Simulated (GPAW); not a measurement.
# MgAg2S2 (model structure): what the settings do to the optical spectrum, part 2 of 2

Aim: to see which settings the spectrum of MgAg2S2 (model structure) depends on. The cell was made here by substitution or stacking, whether or not such a phase is known. It was built so: All Ca replaced by Mg and Cu replaced by Ag in the P-3m1 structure of CaCu2S2. The cell given below was relaxed beforehand with the unnamed code.

GPAW 26.7.0; DFT, LDA, plane-wave PAW (GPAW data sets), scalar-relativistic, RPA, optical limit.

So far. Step 5 (Carrier damping, 0.4 eV): The most distinct maxima of the Im ε (base run) lie at 2.90, 3.94, 4.84, 5.17 and 6.28 eV, the highest at 4.84 eV.

**6. Another setting tried (continued)**

The Im ε has structure finer than the step of the table below, so its rows give means over 0.5 eV, whole bins alone (the curve runs from 0.305 to 17.8 eV). Peaks (eV: height): sound run 0.40: 3.97, 2.43: 4.68, 2.90: 5.19, 3.94: 6.47, 4.84: 10.6, 5.17: 9.74, 6.28: 8.92; this run 0.40: 3.90, 2.43: 4.72, 2.70: 4.75, 2.90: 5.06, 3.18: 3.87, 3.76: 3.25, 4.24: 3.46.

The runs together. Table of Im ε by photon energy; means over each step:

```
photon energy (eV)  sound run  this run
               1.0       1.77      1.70
               1.5       1.96      1.87
               2.0       2.31      2.22
               2.5       3.90      3.87
               3.0       4.30      3.82
               3.5       4.27      2.86
               4.0       5.68      2.58
               4.5       8.14      2.32
               5.0       9.25      1.48
               5.5       7.63     0.951
               6.0       7.52     0.723
               6.5       7.40      1.07
               7.0       6.50      1.70
               7.5       6.16      1.64
               8.0       5.17     0.668
               8.5       4.19     0.219
               9.0       3.81    0.0719
               9.5       3.14    0.0164
              10.0       2.53    0.0103
              10.5       2.27   0.00744
              11.0       2.08   0.00573
              11.5       1.91   0.00457
              12.0       1.67   0.00382
              12.5       1.40   0.00340
              13.0       1.23   0.00272
              13.5       1.08   0.00252
              14.0       1.01   0.00321
              14.5      0.921   0.00509
              15.0      0.825   0.00634
              15.5      0.780   0.00435
              16.0      0.723   0.00138
              16.5      0.731   0.00112
              17.0      0.675    9.9e-4
              17.5      0.612    8.8e-4
```

**7. Broadening, 0.5 eV**

The broadening is typed; it stands in for lifetimes and for the finite mesh, and it sets peak heights.

df.py reads:

```python
from gpaw.response.df import DielectricFunction

df = DielectricFunction('full.gpw', frequencies={'type': 'nonlinear', 'domega0': 0.03, 'omega2': 8},
                        ecut=80,
                        eta=0.5,
                        nbands=52,
                        rate=0.05,
                        txt='df.txt')
for direction in ['x']:
    df.get_dielectric_function(xc='RPA', direction=direction, filename=f'df_{direction}.csv')
```

Launch:

```
$ OMP_NUM_THREADS=1 python df.py
```

Numbers of over 12 decimals in the logs are rounded to 6 here.

The program printed:

```text
Using integrator: PointIntegrator
NonLinearFrequencyDescriptor(from 0.000 to 96.040 eV, 537 points)
Nonperiodic BCs:  [False False False]
Using integrator: PointIntegrator
NonLinearFrequencyDescriptor(from 0.000 to 96.040 eV, 537 points)
Nonperiodic BCs:  [False False False]
Using integrator: PointIntegrator

Calculating chi0 body with:
    Ground state adapter containing:
    Number of spins: 1
    Number of kpoints: 864
    Number of irreducible kpoints: 242
    Number of completely occupied states: 25
    Number of partially occupied states: 29

[...]
Integral kind: spectral function wings

Calculating drude chi0 with:
    Number of frequency points:537
    Plasma frequency decay rate: 0.05 eV

    Ground state adapter containing:
    Number of spins: 1
    Number of kpoints: 864
    Number of irreducible kpoints: 242
    Number of completely occupied states: 25
    Number of partially occupied states: 29

Symmetries of q_c:
    Direct symmetries (Uq -> q): 4
    Indirect symmetries (TUq -> q): 0
In total 4 allowed symmetries.

242 groups of equivalent kpoints. 71.990741% reduction.

Integral kind: intraband
Plasma frequency:
[[0.18-0.j 0.  +0.j 0.  +0.j]
 [0.  +0.j 0.18+0.j 0.  -0.j]
 [0.  +0.j 0.  -0.j 0.11+0.j]]
```

The Im ε has structure finer than the step of the table below, so its rows give means over 0.5 eV, whole bins alone (the curve runs from 0.305 to 17.8 eV). Peaks (eV: height): base run 0.40: 3.97, 2.43: 4.68, 2.90: 5.19, 3.94: 6.47, 4.84: 10.6, 5.17: 9.74, 6.28: 8.92; broadening, 0.5 eV 5.03: 7.25.

The runs together. The Im ε by photon energy; means over each step:

```
photon energy (eV)  base run  broadening, 0.5 eV
               1.0      1.77                1.47
               1.5      1.96                1.91
               2.0      2.31                2.52
               2.5      3.90                3.32
               3.0      4.30                3.92
               3.5      4.27                4.48
               4.0      5.68                5.40
               4.5      8.14                6.58
               5.0      9.25                7.21
               5.5      7.63                6.98
               6.0      7.52                6.75
               6.5      7.40                6.46
               7.0      6.50                5.97
               7.5      6.16                5.49
               8.0      5.17                4.84
               8.5      4.19                4.18
               9.0      3.81                3.66
               9.5      3.14                3.14
              10.0      2.53                2.70
              10.5      2.27                2.38
              11.0      2.08                2.14
              11.5      1.91                1.93
              12.0      1.67                1.71
              12.5      1.40                1.50
              13.0      1.23                1.32
              13.5      1.08                1.19
              14.0      1.01                1.08
              14.5     0.921               0.988
              15.0     0.825               0.905
              15.5     0.780               0.840
              16.0     0.723               0.789
              16.5     0.731               0.753
              17.0     0.675               0.710
              17.5     0.612               0.668
```

**8. Results**

**Reading.** The carriers' damping of 0.05 eV is typed, not computed; it shapes the response at the lowest energies. The run has no spin polarisation; magnetic order or correlation, untested here, could change the spectrum. The curves end at 18 eV, about where the summed bands run out. The gap is so small that the smearing puts carriers across it; at a true gap they would be absent, and excitons are missing too. In this version of GPAW the matrix elements of the optical limit are incomplete, which can lower ε − 1 by up to a tenth where first-row anions or d states rule, and shift it by more in d metals. GPAW's carrier term has the form −ωp²/(ω + i·rate)², which damps like twice the rate and fails at low energy, so the curves leave the lowest energies out. In the base run the sum runs over mesh points 0.16 Å⁻¹ apart with no interpolation, so peaks are partly noise of the mesh, and the Drude plasma energy, a sum over the Fermi surface, isn't converged.

[Machine, clock and banner lines and Python warnings are left out of the logs.]

[Logs are printed without paths, hosts, clocks, repeated set-up lines and the standing remarks that a program may print on its own settings, such as how far it seeks lower states.]

[Hosts, paths, dates, database ids (printed as entryN), source tags and the programs' standing remarks are cut or masked in the printed files.]
